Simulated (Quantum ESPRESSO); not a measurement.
## GaSb (F-43m): zone-centre phonons

Aim: the zone-centre modes of GaSb (F-43m).

Method: DFT LDA, scalar-relativistic, plane waves, PseudoDojo norm-conserving pseudopotentials, in Quantum ESPRESSO 7.5.

The database entry behind the starting cell differs from later determinations by our own check (about 0.4 % long), so it need not match the best structure at ambient conditions.

**1. The structure**

Symmetry: F-43m, No. 216, cubic system. Conventional cell: a = 6.118 Å, b = 6.118 Å, c = 6.118 Å, α = 90.00°, β = 90.00°, γ = 90.00°. Nearest to Ga lie 4 Sb at 2.65 Å. Nearest to Sb lie 4 Ga at 2.65 Å. Farther neighbours are not listed.

**2. A probe with smearing**

A cheap run with smearing and empty bands tells whether the crystal has a gap, which decides between fixed occupations and smearing later on.

Input file probe.in:

```
&CONTROL
  calculation = 'scf'
  prefix      = 'x'
  outdir      = './tmp'
  pseudo_dir  = './pseudo'
  tprnfor     = .true.
  tstress     = .true.
  verbosity   = 'high'
/
&SYSTEM
  ibrav       = 0
  nat         = 2
  ntyp        = 2
  ecutwfc     = 84.0
  occupations = 'smearing'
  smearing    = 'gaussian'
  degauss     = 0.01
/
&ELECTRONS
  conv_thr         = 1.0d-07
  mixing_beta      = 0.7
  electron_maxstep = 100
/
ATOMIC_SPECIES
 Ga     69.7230  Ga.upf
 Sb    121.7600  Sb.upf
CELL_PARAMETERS angstrom
     0.000000000    3.059000000    3.059000000
     3.059000000    0.000000000    3.059000000
     3.059000000    3.059000000    0.000000000
ATOMIC_POSITIONS crystal
 Ga     0.000000000   0.000000000   0.000000000
 Sb     0.250000000   0.250000000   0.250000000
K_POINTS automatic
 6 6 6 0 0 0
```

Run with:

```sh
$ OMP_NUM_THREADS=1 mpirun -n 4 pw.x -nk 4 -in probe.in > probe.out
```

What it wrote:

```text
[banners, grids, parts of the stress and lines that vanish by symmetry left out]
Program PWSCF v.7.5
     Message from routine setup:
     using ibrav=0 with symmetry is DISCOURAGED, use correct ibrav instead
[...]
kinetic-energy cutoff     =      84.0000  Ry
     charge density cutoff     =     336.0000  Ry
     scf convergence threshold =      1.0E-07
[...]
Exchange-correlation= SLA  PW   NOGX NOGC
                           (   1   4   0   0   0   0   0)
[...]
24 Sym. Ops. (no inversion) found
[...]
(     0          1          0      )
                  (     0          0          1      )
[...]
( -0.0000000  1.0000000  0.0000000 )
                  ( -0.0000000  0.0000000  1.0000000 )
[...]
(     1          0         -1      )
                  (     0          0         -1      )
[...]
(  0.0000000  1.0000000 -0.0000000 )
[...]
(     1         -1          0      )
                  (     0         -1          0      )
[...]
(  0.0000000 -0.0000000  1.0000000 )
                  (  0.0000000 -1.0000000  0.0000000 )
[...]
number of k points=    16  Gaussian smearing, width (Ry)=  0.0100
[...]
End of self-consistent calculation
[...]
the Fermi energy is     8.0457 ev
!    total energy              =    -334.22290561 Ry
[...]
convergence has been achieved in   6 iterations
[...]
atom    1 type  1   force =     0.00000000    0.00000000   -0.00000000
     atom    2 type  2   force =     0.00000000    0.00000000    0.00000000
[...]
Total force =     0.000000     Total SCF correction =     0.000000
[...]
total   stress  (Ry/bohr**3)                   (kbar)     P=      -16.87
[...]
XML data file, charge density, pseudopotentials, collected wavefunctions

   JOB DONE.
```

Run time: 3.9 s. Hardware: 4 MPI ranks of Intel Xeon 6975P-C (Granite Rapids), shared host.

This step gave:

| Quantity | Value |
| --- | --- |
| volume per atom | 28.62 Å³ |
| pressure | -1.687 GPa |
| gap on the k-mesh | 0 eV |

No gap opens on this mesh, so smearing is kept; the start stands at -1.7 GPa.

**3. Relaxing the cell and atoms**

The relaxation runs at a cutoff a fifth above that of the response, since stress converges more slowly with the basis than frequencies do. Forces and stress are brought to rest with tight thresholds.

Input file relax.in:

```
&CONTROL
  calculation   = 'vc-relax'
  prefix        = 'x'
  outdir        = './tmp'
  pseudo_dir    = './pseudo'
  tprnfor       = .true.
  tstress       = .true.
  forc_conv_thr = 2.0d-05
  etot_conv_thr = 1.0d-07
  nstep         = 40
/
&SYSTEM
  ibrav       = 0
  nat         = 2
  ntyp        = 2
  ecutwfc     = 101
  occupations = 'smearing'
  smearing    = 'mv'
  degauss     = 0.02
/
&ELECTRONS
  conv_thr         = 1.0d-11
  mixing_beta      = 0.7
  electron_maxstep = 100
/
&IONS
/
&CELL
  press_conv_thr = 0.2
/
ATOMIC_SPECIES
 Ga     69.7230  Ga.upf
 Sb    121.7600  Sb.upf
CELL_PARAMETERS angstrom
     0.000000000    3.059000000    3.059000000
     3.059000000    0.000000000    3.059000000
     3.059000000    3.059000000    0.000000000
ATOMIC_POSITIONS crystal
 Ga     0.000000000   0.000000000   0.000000000
 Sb     0.250000000   0.250000000   0.250000000
K_POINTS automatic
 10 10 10 0 0 0
```

Run with:

```sh
$ OMP_NUM_THREADS=1 mpirun -n 4 pw.x -nk 4 -in relax.in > relax.out
```

What it wrote:

```text
[banners, grids, parts of the stress and lines that vanish by symmetry left out]
[banner, memory and clock lines left out]
Program PWSCF v.7.5

[...]
kinetic-energy cutoff     =     101.0000  Ry
     charge density cutoff     =     404.0000  Ry
     scf convergence threshold =      1.0E-11
[...]
energy convergence thresh.=      1.0E-07
     force convergence thresh. =      2.0E-05
     press convergence thresh. =      2.0E-01
     Exchange-correlation= SLA  PW   NOGX NOGC
                           (   1   4   0   0   0   0   0)
[...]
24 Sym. Ops. (no inversion) found
[...]
number of k points=    47  Marzari-Vanderbilt smearing, width (Ry)=  0.0200
[...]
End of self-consistent calculation
[...]
the Fermi energy is     8.0251 ev
!    total energy              =    -334.22509115 Ry
[...]
convergence has been achieved in   9 iterations
[...]
atom    1 type  1   force =     0.00000000    0.00000000   -0.00000000
     atom    2 type  2   force =    -0.00000000   -0.00000000    0.00000000
     Total force =     0.000000     Total SCF correction =     0.000000
[...]
total   stress  (Ry/bohr**3)                   (kbar)     P=      -17.95
[...]
number of bfgs steps    =   0
[...]
CELL_PARAMETERS (angstrom)
[...]
ATOMIC_POSITIONS (crystal)
Ga              -0.0000000000       -0.0000000000        0.0000000000
Sb               0.2500000000        0.2500000000        0.2500000000
[...]
New effective cutoffs (rho, wfc):  405.33  101.62
[...]
End of self-consistent calculation
[...]
the Fermi energy is     8.1542 ev
!    total energy              =    -334.22546941 Ry
[...]
convergence has been achieved in   6 iterations
[...]
atom    1 type  1   force =    -0.00000000   -0.00000000   -0.00000000
     atom    2 type  2   force =     0.00000000    0.00000000    0.00000000
     Total force =     0.000000     Total SCF correction =     0.000000
[...]
total   stress  (Ry/bohr**3)                   (kbar)     P=      -13.58
[...]
number of bfgs steps    =   1
[...]
CELL_PARAMETERS (angstrom)
[...]
ATOMIC_POSITIONS (crystal)
Ga              -0.0000000000        0.0000000000       -0.0000000000
Sb               0.2500000000        0.2500000000        0.2500000000
[...]
New effective cutoffs (rho, wfc):  409.08  102.56
[...]
End of self-consistent calculation
[...]
the Fermi energy is     8.3520 ev
!    total energy              =    -334.22583172 Ry
[...]
convergence has been achieved in   8 iterations
[...]
atom    1 type  1   force =    -0.00000000    0.00000000    0.00000000
     atom    2 type  2   force =     0.00000000   -0.00000000   -0.00000000
     Total force =     0.000000     Total SCF correction =     0.000000
[...]
total   stress  (Ry/bohr**3)                   (kbar)     P=       -6.64
[...]
number of bfgs steps    =   2
[...]
CELL_PARAMETERS (angstrom)
[...]
ATOMIC_POSITIONS (crystal)
[...]
New effective cutoffs (rho, wfc):  412.65  103.45
[...]
End of self-consistent calculation
[...]
the Fermi energy is     8.5410 ev
!    total energy              =    -334.22593746 Ry
[...]
convergence has been achieved in   8 iterations
[...]
atom    1 type  1   force =    -0.00000000    0.00000000    0.00000000
     atom    2 type  2   force =    -0.00000000   -0.00000000    0.00000000
     Total force =     0.000000     Total SCF correction =     0.000000
[...]
total   stress  (Ry/bohr**3)                   (kbar)     P=        0.36
[...]
number of bfgs steps    =   3
[...]
CELL_PARAMETERS (angstrom)
[...]
ATOMIC_POSITIONS (crystal)
[...]
New effective cutoffs (rho, wfc):  412.46  103.41
[...]
End of self-consistent calculation
[...]
the Fermi energy is     8.5312 ev
!    total energy              =    -334.22593776 Ry
[...]
convergence has been achieved in   7 iterations
[...]
atom    1 type  1   force =     0.00000000   -0.00000000   -0.00000000
     atom    2 type  2   force =    -0.00000000    0.00000000    0.00000000
     Total force =     0.000000     Total SCF correction =     0.000000
[...]
total   stress  (Ry/bohr**3)                   (kbar)     P=       -0.01
[...]
number of bfgs steps    =   4
[...]
small trust_radius: resetting bfgs history
[...]
CELL_PARAMETERS (angstrom)
[...]
ATOMIC_POSITIONS (crystal)
[...]
New effective cutoffs (rho, wfc):  412.46  103.41
[...]
End of self-consistent calculation
[...]
the Fermi energy is     8.5313 ev
!    total energy              =    -334.22593776 Ry
[...]
convergence has been achieved in   2 iterations
[...]
atom    1 type  1   force =    -0.00000000   -0.00000000    0.00000000
     atom    2 type  2   force =     0.00000000    0.00000000   -0.00000000
     Total force =     0.000000     Total SCF correction =     0.000000
[...]
total   stress  (Ry/bohr**3)                   (kbar)     P=       -0.01
[...]
bfgs converged in   6 scf cycles and   5 bfgs steps
[...]
End of BFGS Geometry Optimization
     Final enthalpy           =    -334.2259377617 Ry
     File ./tmp/x.bfgs deleted, as requested
[...]
CELL_PARAMETERS (angstrom)
[...]
ATOMIC_POSITIONS (crystal)
Ga              -0.0000000000        0.0000000000       -0.0000000000
Sb               0.2500000000        0.2500000000        0.2500000000
[...]
Final scf calculation at the relaxed structure.
[...]
kinetic-energy cutoff     =     101.0000  Ry
     charge density cutoff     =     404.0000  Ry
     scf convergence threshold =      1.0E-13
[...]
press convergence thresh. =      2.0E-01
     Exchange-correlation= SLA  PW   NOGX NOGC
                           (   1   4   0   0   0   0   0)
[...]
24 Sym. Ops. (no inversion) found
[...]
number of k points=    47  Marzari-Vanderbilt smearing, width (Ry)=  0.0200
[...]
c_bands:  1 eigenvalues not converged
     c_bands:  1 eigenvalues not converged
     c_bands:  1 eigenvalues not converged
[...]
End of self-consistent calculation
[...]
the Fermi energy is     8.5313 ev
!    total energy              =    -334.22593599 Ry
[...]
convergence has been achieved in  11 iterations
[...]
atom    1 type  1   force =     0.00000000    0.00000000    0.00000000
     atom    2 type  2   force =     0.00000000    0.00000000    0.00000000
     Total force =     0.000000     Total SCF correction =     0.000000
[...]
total   stress  (Ry/bohr**3)                   (kbar)     P=        0.00
[...]
XML data file, charge density, pseudopotentials, collected wavefunctions
```

The job ended after 77 s (4 MPI ranks).

Relaxation path:

```csv
step,energy less that of the first step (eV),largest force (eV/Å),pressure (GPa),volume (Å³)
1,0.0000,0.0000,-1.79,57.25
2,-0.0051,0.0000,-1.36,56.73
3,-0.0101,0.0000,-0.66,55.95
4,-0.0115,0.0000,0.04,55.23
5,-0.0115,0.0000,0.00,55.26
6,-0.0115,0.0000,0.00,55.26
7,-0.0115,0.0000,0.00,55.26
```

```csv
"conventional cell, symmetrised",before,after,change
a (Å),6.118,6.046,-1.2 %
b (Å),6.118,6.046,-1.2 %
c (Å),6.118,6.046,-1.2 %
volume (Å³/atom),28.62,27.63,-3.5 %
```

The relaxed structure:

```cif
data_structure
_symmetry_space_group_name_H-M 'P 1'
_symmetry_Int_Tables_number 1
_cell_length_a 4.2754
_cell_length_b 4.2754
_cell_length_c 4.2754
_cell_angle_alpha 60.000
_cell_angle_beta 60.000
_cell_angle_gamma 60.000
_cell_volume 55.26
loop_
_atom_site_label
_atom_site_type_symbol
_atom_site_fract_x
_atom_site_fract_y
_atom_site_fract_z
_atom_site_occupancy
Ga1 Ga 0.00000 0.00000 0.00000 1
Sb2 Sb 0.25000 0.25000 0.25000 1
```

The last row of the table of steps is pw.x's closing run on a basis chosen anew for the final cell, so its energy can jump.

This step gave:

```
volume per atom   : 27.63 Å³
pressure          : 0 GPa
gap on the k-mesh : 0.07790 eV
```

The volume changes by -3.5 % from the cell with which this run began.

**4. Self-consistent run for the response**

Perturbation theory inherits every error of the wavefunctions, so the threshold is set near the limit of the arithmetic. Smearing stays on, as the first look found no gap above 0.3 eV.

Input file scf.in:

```
&CONTROL
  calculation = 'scf'
  prefix      = 'x'
  outdir      = './tmp'
  pseudo_dir  = './pseudo'
  tprnfor     = .true.
  tstress     = .true.
/
&SYSTEM
  ibrav       = 0
  nat         = 2
  ntyp        = 2
  ecutwfc     = 84.0
  occupations = 'smearing'
  smearing    = 'mv'
  degauss     = 0.02
/
&ELECTRONS
  conv_thr         = 1.0d-12
  mixing_beta      = 0.7
  electron_maxstep = 100
/
ATOMIC_SPECIES
 Ga     69.7230  Ga.upf
 Sb    121.7600  Sb.upf
CELL_PARAMETERS angstrom
     0.000000000    3.023192963    3.023192963
     3.023192963    0.000000000    3.023192963
     3.023192963    3.023192963    0.000000000
ATOMIC_POSITIONS crystal
 Ga     0.000000000   0.000000000   0.000000000
 Sb     0.250000000   0.250000000   0.250000000
K_POINTS automatic
 10 10 10 0 0 0
```

Run with:

```sh
$ OMP_NUM_THREADS=1 mpirun -n 4 pw.x -nk 4 -in scf.in > scf.out
```

What it wrote:

```text
[banners, grids, parts of the stress and lines that vanish by symmetry left out]
[banner, memory and clock lines left out]
Program PWSCF v.7.5

[...]
kinetic-energy cutoff     =      84.0000  Ry
     charge density cutoff     =     336.0000  Ry
     scf convergence threshold =      1.0E-12
[...]
Exchange-correlation= SLA  PW   NOGX NOGC
                           (   1   4   0   0   0   0   0)
[...]
24 Sym. Ops. (no inversion) found
[...]
number of k points=    47  Marzari-Vanderbilt smearing, width (Ry)=  0.0200
[...]
End of self-consistent calculation
[...]
the Fermi energy is     8.5313 ev
!    total energy              =    -334.22591313 Ry
[...]
convergence has been achieved in  10 iterations
[...]
atom    1 type  1   force =    -0.00000000    0.00000000    0.00000000
     atom    2 type  2   force =     0.00000000    0.00000000    0.00000000
     Total force =     0.000000     Total SCF correction =     0.000000
[...]
total   stress  (Ry/bohr**3)                   (kbar)     P=       -0.08
[...]
XML data file, charge density, pseudopotentials, collected wavefunctions
```

The job ended after 11 s (4 MPI ranks; 44 s of CPU time).

Read from the output:

* pressure: -0.008 GPa

The cell stands at -0.008 GPa, close enough for phonons.

(Continued in part 2 of 2.)

[Host names and launcher messages were left out of these logs when they were recorded.]

[Logs are printed without paths, hosts, clocks, repeated set-up lines and the standing remarks that a program may print on its own settings, such as how far it seeks lower states.]

[Hosts, paths, dates, database ids (printed as entryN), source tags and the programs' standing remarks are cut or masked in the printed files.]
